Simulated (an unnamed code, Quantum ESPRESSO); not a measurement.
# Angle-resolved view of monolayer H-MoTe2, part 6 of 6

How far below the vacuum do the levels of monolayer H-MoTe2 lie, and where along the normal do they sit? Spin–orbit coupling is left out of the bands unless a step names it.

What experiments report for this system:
- Band energy, valence band maximum at K minus valence band top at Gamma: 0.615 eV (ARPES (He I, 21.2 eV); pristine exfoliated monolayer, measured at 30-40 K). “Direct Measurement of the Electronic Structure and band gap nature of atomic-layer-thick 2H-MoTe2”, 2020, arxiv:2001.05894.

The unnamed code and Quantum ESPRESSO 7.5; DFT, LDA, plane-wave PAW, default files, scalar-relativistic (the session's first sound run).

So far. Step 4 (Layer-resolved bands, DOS and potential): The largest force component on a free atom is 0.129 eV/Å. The relaxation held a dispersion term that this run leaves out, so the two needn't agree; the term doesn't enter the levels.

### 9. Quantum ESPRESSO: bands

Level of this step: DFT, LDA, plane waves, ultrasoft GBRV pseudopotentials, scalar-relativistic (Quantum ESPRESSO).

The bands are solved at chosen points on the fixed potential, and their plane-wave coefficients give each state's share by layer.

The input, bands.in:

```
&control
  calculation = 'bands'
  prefix = 'pes'
  outdir = './tmp'
  pseudo_dir = './pp'
  verbosity = 'high'
/
&system
  ibrav = 0
  nat = 3
  ntyp = 2
  ecutwfc = 40.0
  ecutrho = 200.0
  occupations = 'smearing'
  nbnd = 21
  smearing = 'fd'
  degauss = 0.00147
/
&electrons
  conv_thr = 3e-09
  mixing_beta = 0.3
  electron_maxstep = 120
  mixing_mode = 'local-TF'
  diago_full_acc = .true.
/
ATOMIC_SPECIES
Te 127.6000 te_lda_v1.uspp.F.UPF
Mo 95.9500 mo_lda_v1.uspp.F.UPF
CELL_PARAMETERS angstrom
 3.560232814 0.000000000 0.000000000
 -1.780116407 3.083252060 0.000000000
 0.000000000 0.000000000 18.579974000
ATOMIC_POSITIONS crystal
Te 0.333333333 0.666666667 0.594230621
Mo 0.000000000 -0.000000000 0.500000000
Te 0.333333333 0.666666667 0.405769379
K_POINTS crystal
48
 0.33333333 0.33333333 0.00000000 1
 0.31666667 0.31666667 0.00000000 1
 0.30000000 0.30000000 0.00000000 1
 0.28333333 0.28333333 0.00000000 1
 0.26666667 0.26666667 0.00000000 1
 0.25000000 0.25000000 0.00000000 1
 ! [... 40 more points ...]
 0.36666667 0.26666667 0.00000000 1
 0.35000000 0.30000000 0.00000000 1
```

The run is started by

```bash
> OMP_NUM_THREADS=1 mpirun -n 8 pw.x -nk 8 -in bands.in > bands.out
```

Numbers of over 12 decimals in the logs are rounded to 6 here.

Output:

```text
[banner, memory and clock lines left out]
Program PWSCF v.7.5 starts

          URL

     Atomic positions and unit cell read from directory:
     ./tmp/pes.save/

     Message from routine setup:
     using ibrav=0 with symmetry is DISCOURAGED, use correct ibrav instead

     G-vector sticks info

     bravais-lattice index     =            0
     lattice parameter (alat)  =       6.7279  a.u.
     unit-cell volume          =    1376.3508 (a.u.)^3
     number of atoms/cell      =            3
     number of atomic types    =            2
     number of electrons       =        26.00
     number of Kohn-Sham states=           21
     kinetic-energy cutoff     =      40.0000  Ry
     charge density cutoff     =     200.0000  Ry
     Exchange-correlation= SLA  PZ   NOGX NOGC
                           (   1   1   0   0   0   0   0)

     celldm(1)=   6.727865  celldm(2)=   0.000000  celldm(3)=   0.000000
     celldm(4)=   0.000000  celldm(5)=   0.000000  celldm(6)=   0.000000

     crystal axes: (cart. coord. in units of alat)
               a(1) = (   1.000000   0.000000   0.000000 )
               a(2) = (  -0.500000   0.866025   0.000000 )
               a(3) = (   0.000000   0.000000   5.218753 )

     reciprocal axes: (cart. coord. in units 2 pi/alat)
               b(1) = (  1.000000  0.577350 -0.000000 )
               b(2) = (  0.000000  1.154701  0.000000 )
               b(3) = (  0.000000 -0.000000  0.191617 )

     PseudoPot. # 1 for Te read from file:
     ./pp/te_lda_v1.uspp.F.UPF
     Pseudo is Ultrasoft + core correction, Zval =  6.0
     Generated by new atomic code, or converted to UPF format
     Using radial grid of  891 points,  5 beta functions with:
                l(1) =   0
                l(2) =   0
                l(3) =   1
                l(4) =   1
                l(5) =   2
     Q(r) pseudized with  6 coefficients,  rinner =    1.800   1.800   1.800
                                                       1.800   1.800

     PseudoPot. # 2 for Mo read from file:
     ./pp/mo_lda_v1.uspp.F.UPF
     Pseudo is Ultrasoft + core correction, Zval = 14.0
     Generated by new atomic code, or converted to UPF format
     Using radial grid of  889 points,  6 beta functions with:
                l(1) =   0
                l(2) =   0
                l(3) =   1
                l(4) =   1
                l(5) =   2
                l(6) =   2
     Q(r) pseudized with  6 coefficients,  rinner =    1.000   1.000   1.000
                                                       1.000   1.000

     atomic species   valence    mass     pseudopotential
     Te                6.00   127.60000     Te( 1.00)
     Mo               14.00    95.95000     Mo( 1.00)

     12 Sym. Ops. (no inversion) found

                                    s                        frac. trans.

      isym =  1     identity

 cryst.   s( 1) = (     1          0          0      )
                  (     0          1          0      )
                  (     0          0          1      )

 cart.    s( 1) = (  1.0000000  0.0000000  0.0000000 )
                  (  0.0000000  1.0000000  0.0000000 )
                  (  0.0000000  0.0000000  1.0000000 )

      isym =  2     180 deg rotation - cart. axis [0,1,0]

 cryst.   s( 2) = (    -1          0          0      )
                  (     1          1          0      )
                  (     0          0         -1      )

 cart.    s( 2) = ( -1.0000000  0.0000000  0.0000000 )
                  (  0.0000000  1.0000000  0.0000000 )
                  (  0.0000000  0.0000000 -1.0000000 )

      isym =  3     120 deg rotation - cryst. axis [0,0,1]

 cryst.   s( 3) = (     0          1          0      )
                  (    -1         -1          0      )
                  (     0          0          1      )

 cart.    s( 3) = ( -0.5000000 -0.8660254  0.0000000 )
[...]
isym =  4     120 deg rotation - cryst. axis [0,0,-1]

 cryst.   s( 4) = (    -1         -1          0      )
[...]
cart.    s( 4) = ( -0.5000000  0.8660254  0.0000000 )
[...]
isym =  5     180 deg rotation - cryst. axis [1,-1,0]

 cryst.   s( 5) = (     0         -1          0      )
[...]
cart.    s( 5) = (  0.5000000 -0.8660254  0.0000000 )
[...]
isym =  6     180 deg rotation - cryst. axis [2,1,0]

 cryst.   s( 6) = (     1          1          0      )
[...]
cart.    s( 6) = (  0.5000000  0.8660254  0.0000000 )
[...]
isym =  7     inv. 180 deg rotation - cart. axis [0,0,1]

 cryst.   s( 7) = (     1          0          0      )
[...]
cart.    s( 7) = (  1.0000000  0.0000000  0.0000000 )
[...]
isym =  8     inv. 180 deg rotation - cart. axis [1,0,0]

 cryst.   s( 8) = (    -1          0          0      )
[...]
cart.    s( 8) = ( -1.0000000  0.0000000  0.0000000 )
[...]
isym =  9     inv.  60 deg rotation - cryst. axis [0,0,1]

 cryst.   s( 9) = (    -1         -1          0      )
[...]
cart.    s( 9) = ( -0.5000000  0.8660254  0.0000000 )
[...]
isym = 10     inv.  60 deg rotation - cryst. axis [0,0,-1]

 cryst.   s(10) = (     0          1          0      )
[...]
Crystallographic axes

     site n.     atom                  positions (cryst. coord.)
         1        Te     tau(   1) = (  0.3333333  0.6666667  0.5942306  )
         2        Mo     tau(   2) = (  0.0000000  0.0000000  0.5000000  )
         3        Te     tau(   3) = (  0.3333333  0.6666667  0.4057694  )

     number of k points=    48  Fermi-Dirac smearing, width (Ry)=  0.0015
                       cart. coord. in units 2pi/alat
        k(    1) = (   0.3333333   0.5773503   0.0000000), wk =   0.0416667
        k(    2) = (   0.3166667   0.5484828   0.0000000), wk =   0.0416667
        k(    3) = (   0.3000000   0.5196152   0.0000000), wk =   0.0416667
        k(    4) = (   0.2833333   0.4907477   0.0000000), wk =   0.0416667
        k(    5) = (   0.2666667   0.4618802   0.0000000), wk =   0.0416667
        k(    6) = (   0.2500000   0.4330127   0.0000000), wk =   0.0416667
        k(    7) = (   0.2333333   0.4041452   0.0000000), wk =   0.0416667
        k(    8) = (   0.2166667   0.3752777   0.0000000), wk =   0.0416667
        k(    9) = (   0.2000000   0.3464102   0.0000000), wk =   0.0416667
        k(   10) = (   0.1833333   0.3175426   0.0000000), wk =   0.0416667
[...]
cryst. coord.
[...]
k(   44) = (   0.4166667   0.1666667   0.0000000), wk =   0.0416667
        k(   45) = (   0.4000000   0.2000000   0.0000000), wk =   0.0416667
        k(   46) = (   0.3833333   0.2333333   0.0000000), wk =   0.0416667
        k(   47) = (   0.3666667   0.2666667   0.0000000), wk =   0.0416667
        k(   48) = (   0.3500000   0.3000000   0.0000000), wk =   0.0416667

     Dense  grid:    65703 G-vectors     FFT dimensions: (  32,  32, 160)

     Smooth grid:    47187 G-vectors     FFT dimensions: (  27,  27, 144)

     The potential is recalculated from file :
     ./tmp/pes.save/charge-density

     negative rho (up, down):  2.455E-03 0.000E+00
     Starting wfcs are   21 randomized atomic wfcs

     Band Structure Calculation
     Davidson diagonalization with overlap

     Computing kpt #:     1  of     6 on this pool

     Computing kpt #:     2  of     6 on this pool

     Computing kpt #:     3  of     6 on this pool

     Computing kpt #:     4  of     6 on this pool

     Computing kpt #:     5  of     6 on this pool

     Computing kpt #:     6  of     6 on this pool

     ethr =  1.15E-11,  avg # of iterations = 56.5

     End of band structure calculation

          k = 0.3333 0.5774 0.0000 (  5895 PWs)   bands (ev):

   -60.3113 -34.5220 -34.5040 -34.4919 -10.3245 -10.0069  -4.3455  -4.1614
    -3.6195  -2.7546  -2.6452  -1.3775   0.1973   1.1894   2.2386   2.7765
     4.3744   5.2929   5.4733   7.6483   8.7295

          k = 0.3167 0.5485 0.0000 (  5885 PWs)   bands (ev):

   -60.3113 -34.5234 -34.5019 -34.4920 -10.3362 -10.0148  -4.3336  -4.2292
    -3.5237  -2.7520  -2.6446  -1.3639   0.1738   1.2193   2.2520   2.7330
     4.3547   5.2266   5.6123   7.6130   8.6214

          k = 0.3000 0.5196 0.0000 (  5885 PWs)   bands (ev):

   -60.3114 -34.5260 -34.4972 -34.4923 -10.3742 -10.0400  -4.3408  -4.2931
    -3.3246  -2.7485  -2.6444  -1.3209   0.1093   1.3020   2.2853   2.6060
     4.2990   5.2208   5.8366   7.5294   8.3491

          k = 0.2833 0.4907 0.0000 (  5893 PWs)   bands (ev):

   -60.3116 -34.5280 -34.4930 -34.4916 -10.4409 -10.0837  -4.4223  -4.2183
    -3.1038  -2.7397  -2.6448  -1.2492   0.0225   1.4164   2.3277   2.4182
     4.2162   5.3086   6.0960   7.4293   8.0194

          k = 0.2667 0.4619 0.0000 (  5893 PWs)   bands (ev):

   -60.3119 -34.5287 -34.4939 -34.4857 -10.5365 -10.1454  -4.4543  -4.1064
    -2.9420  -2.6721  -2.6424  -1.1536  -0.0670   1.5395   2.2029   2.3679
     4.1196   5.4673   6.3828   7.3240   7.6919

          k = 0.2500 0.4330 0.0000 (  5877 PWs)   bands (ev):

[...]
4.0244   5.6753   6.6703   7.2065   7.4121

          k = 0.2333 0.4041 0.0000 (  5875 PWs)   bands (ev):

[...]
3.9442   5.9106   6.8111   7.0629   7.3237

          k = 0.2167 0.3753 0.0000 (  5859 PWs)   bands (ev):

[...]
3.8873   6.1179   6.7196   6.8855   7.4033

          k = 0.2000 0.3464 0.0000 (  5873 PWs)   bands (ev):

[...]
3.8532   6.1296   6.6796   6.7716   7.2359

          k = 0.1833 0.3175 0.0000 (  5877 PWs)   bands (ev):

[...]
3.8340   5.9548   6.4580   6.8948   7.1424

[...]
k = 0.4167 0.4330 0.0000 (  5886 PWs)   bands (ev):

[...]
3.9790   4.6014   7.2167   7.3367   7.8537

          k = 0.4000 0.4619 0.0000 (  5878 PWs)   bands (ev):

[...]
4.0988   4.7343   6.8570   7.3120   8.0722

          k = 0.3833 0.4907 0.0000 (  5903 PWs)   bands (ev):

[...]
-3.1630  -2.6027  -2.5508  -1.3032   0.0726   1.3702   2.4153   2.5068
     4.2087   4.8743   6.3989   7.4170   8.2786

          k = 0.3667 0.5196 0.0000 (  5901 PWs)   bands (ev):

   -60.3114 -34.5275 -34.4963 -34.4922 -10.3610 -10.0326  -4.3979  -4.3153
    -3.3205  -2.7004  -2.6306  -1.3381   0.1283   1.2844   2.3116   2.6395
     4.2971   5.0235   5.9879   7.5238   8.4761

          k = 0.3500 0.5485 0.0000 (  5889 PWs)   bands (ev):

   -60.3113 -34.5237 -34.5017 -34.4920 -10.3345 -10.0139  -4.3364  -4.2394
    -3.5193  -2.7469  -2.6427  -1.3662   0.1767   1.2166   2.2553   2.7380
     4.3545   5.1806   5.6518   7.6122   8.6474

     XML data file, pseudopotentials, collected wavefunctions

```

Hardware: 8 MPI ranks of Arm Neoverse V2, shared host.

A(k,E), total over k along the path and E. Zero: valence-band maximum.

Ten even steps from '_' (0.03 eV⁻¹) to '@' (3.42 eV⁻¹), each cell a mean:
```
------::..............------::........::::--****++==--------
____....::----------==##@@##====------::::--==++**==::..____
....__________..::++%%@@%%@@@@**--....::----::....--::......
====----::::::::++##++::....==##****++--....____....--++++==
--==++++++**##%%##--..______..::++++++++==--------====------
..::--++++++==--..______________..::--==++++++++++====--::..
--::..........____________________________............::----
::....________________________________________________....::
------::::::::::----------------::..........::--------------
__....::==********++++++++++++++****++++******++==::....____
..::::----::------==++**####**++++**####**==----====::::....
----::....------**##%%@@@@@@%%**++++==--::::::::::====::----
......::==::--==++**++------++**==::::------------::--::....
****####++==++++==::..______..::==++::......::::::--==******
--++++==++**++--..______________..--++==------------======--
==--::::==--::..__________________..::====--............--==
**++++==--------::..__________..::------::--------------++**
------::..______..::----::------::..__..--::..::::::--====--
______________________......______________::--------::..____
____________________________________________________________
____________________________________________________________
____________________________________________________________
```
Columns: k along the path (Å⁻¹) from 0 to 2.78; rows upwards: E (eV) from -7.11 to 4.20.

Peaks of A(k,E) at the labelled points: for each region the eleven nearest the zero at most, each over 6 % of that point's highest, and the highest may be left out; weight and spread sum the levels within three half widths or 0.3 eV, so near peaks share levels. Peaks of the spectral function, the first 40 of 78 rows:

| point | weight on | E (eV) | A (1/eV) | weight near the peak | rms spread of levels (eV) |
| --- | --- | --- | --- | --- | --- |
| K | total | -4.43 | 2.844 | 2 | 0.092 |
| K | total | -3.83 | 2.068 | 2 | 0.271 |
| K | total | -2.91 | 3.139 | 2 | 0.055 |
| K | total | -1.57 | 1.736 | 1 | 0 |
| K | total | -0.01 | 1.736 | 1 | 0 |
| K | total | 0.99 | 1.773 | 1 | 0 |
| K | total | 2.05 | 1.898 | 2 | 0.269 |
| K | total | 2.57 | 1.877 | 2 | 0.269 |
| K | total | 4.17 | 1.769 | 1 | 0 |
| K | top | -4.41 | 0.828 | 0.867 | 0.304 |
| K | top | -3.83 | 0.603 | 0.605 | 0.271 |
| K | top | -2.89 | 1.025 | 0.657 | 0.053 |
| K | top | -1.59 | 0.47 | 0.272 | 0 |
| K | top | -0.01 | 0.181 | 0.099 | 0 |
| K | top | 0.99 | 0.091 | 0.036 | 0 |
| K | top | 2.05 | 0.473 | 0.389 | 0.245 |
| K | top | 2.55 | 0.251 | 0.389 | 0.245 |
| K | top | 4.17 | 0.319 | 0.174 | 0 |
| K | middle | -4.49 | 0.702 | 0.479 | 0.089 |
| K | middle | -3.83 | 0.546 | 0.448 | 0.266 |
| K | middle | -2.95 | 0.849 | 0.511 | 0.038 |
| K | middle | -1.57 | 0.635 | 0.363 | 0 |
| K | middle | -0.01 | 1.3 | 0.766 | 0 |
| K | middle | 0.99 | 1.417 | 0.827 | 0 |
| K | middle | 2.05 | 0.873 | 1.107 | 0.261 |
| K | middle | 2.57 | 1.23 | 1.107 | 0.261 |
| K | middle | 4.17 | 0.862 | 0.491 | 0 |
| Γ | total | -4.99 | 1.627 | 1 | 0 |
| Γ | total | -1.83 | 3.829 | 3 | 0.158 |
| Γ | total | -0.99 | 3.693 | 3 | 0.245 |
| Γ | total | -0.27 | 1.944 | 1 | 0 |
| Γ | total | 3.11 | 4.217 | 4 | 0.164 |
| Γ | total | 3.37 | 4.255 | 4 | 0.164 |
| Γ | total | 4.29 | 2.168 | 2 | 0.244 |
| Γ | top | -4.99 | 0.37 | 0.228 | 0 |
| Γ | top | -1.51 | 0.657 | 0.765 | 0.331 |
| Γ | top | -0.99 | 0.529 | 0.585 | 0.258 |
| Γ | top | -0.27 | 0.375 | 0.199 | 0 |
| Γ | top | 3.11 | 1.414 | 1.372 | 0.163 |
| Γ | top | 3.39 | 1.464 | 1.372 | 0.163 |

Levels are drawn here with a half width of 0.2 eV, so heights of A(k,E) don't compare between steps with other widths.

### 10. One cell, several programs

Same cell, functional and SCF mesh; potentials, basis and cutoffs are each program's own. Levels count from each run's own zero.

| quantity | unnamed code | QE |
| --- | --- | --- |
| ionisation potential, upper face (eV) | 5.27 | 5.24 |
| level at K (eV) | -1.54 | -1.57 |
| level at K (eV) | 0.00 | 0.00 |
| level at K (eV) | 1.00 | 0.99 |
| level at K (eV) | 2.12 | 2.04 |
| level at Γ (eV) | -1.80 | -1.84 |
| level at Γ (eV) | -1.46 | -1.50 |
| level at Γ (eV) | -0.95 | -0.99 |
| level at Γ (eV) | -0.26 | -0.27 |
| level at M (eV) | -1.41 | -1.45 |
| level at M (eV) | -0.66 | -0.69 |
| level at M (eV) | -0.38 | -0.42 |
| level at M (eV) | 1.39 | 1.39 |

### 11. Outcome

| Item | Value |
| --- | --- |
| ionisation potential | 5.27 eV |
| electron affinity (Kohn–Sham) | 4.27 eV |

**Reading.** The valence top of monolayer H-MoTe2 lies 5.27 eV below the vacuum and the lowest empty level 4.27 eV. The gap on the path is direct at K. At 21.2 eV the valence spectrum has its highest listed peaks within 10.8 eV at 0.5 eV (Mo 4d), 1.4 eV (Mo 4d), 2.5 eV (Mo 4d), 3.3 eV (Mo 4d) and 4.3 eV (Mo 4d). At 1486.7 eV the valence spectrum has its highest listed peaks within 13 eV at 0.5 eV (Mo 4d), 1.3 eV (Te 5p), 2.6 eV (Te 5p), 3.3 eV (Te 5p) and 4.4 eV (Te 5p). The shell named is the one with most of the intensity, cross sections included, not always the one with most states there. In the main run, from 1486.7 eV towards hard X-rays the Te 5s share grows by 18 points, as its cross section falls more slowly with photon energy than those of the shells it gains on. With PBEsol, the ionisation potential moves from 5.27 to 5.07 eV. The plane-wave programs agree on the ionisation potential, upper face to 0.03 eV. Over the 12 levels in this table, those of QE differ from the unnamed code's by 0.029 eV on average and 0.077 eV at most, matching each to the nearest level within 0.3 eV. No difference from the measured values is worked out, since they weren't matched one to one with these outputs. The in-plane lattice is the parent's, not this functional's own, and band edges are sensitive to such strain. Spin–orbit coupling is left out, which matters for the heavy atoms here. The affinity uses the Kohn–Sham gap, which is too small, so the true affinity is lower and the true ionisation potential usually higher.

[Logs are printed without paths, hosts, clocks, repeated set-up lines and the standing remarks that a program may print on its own settings, such as how far it seeks lower states.]

[Hosts, paths, dates, database ids (printed as entryN), source tags and the programs' standing remarks are cut or masked in the printed files.]

[Maps of the electrostatic potential energy from the unnamed code leave out the sawtooth potential of an applied field or a dipole correction, so their vacuum need not be flat; work functions include it.]
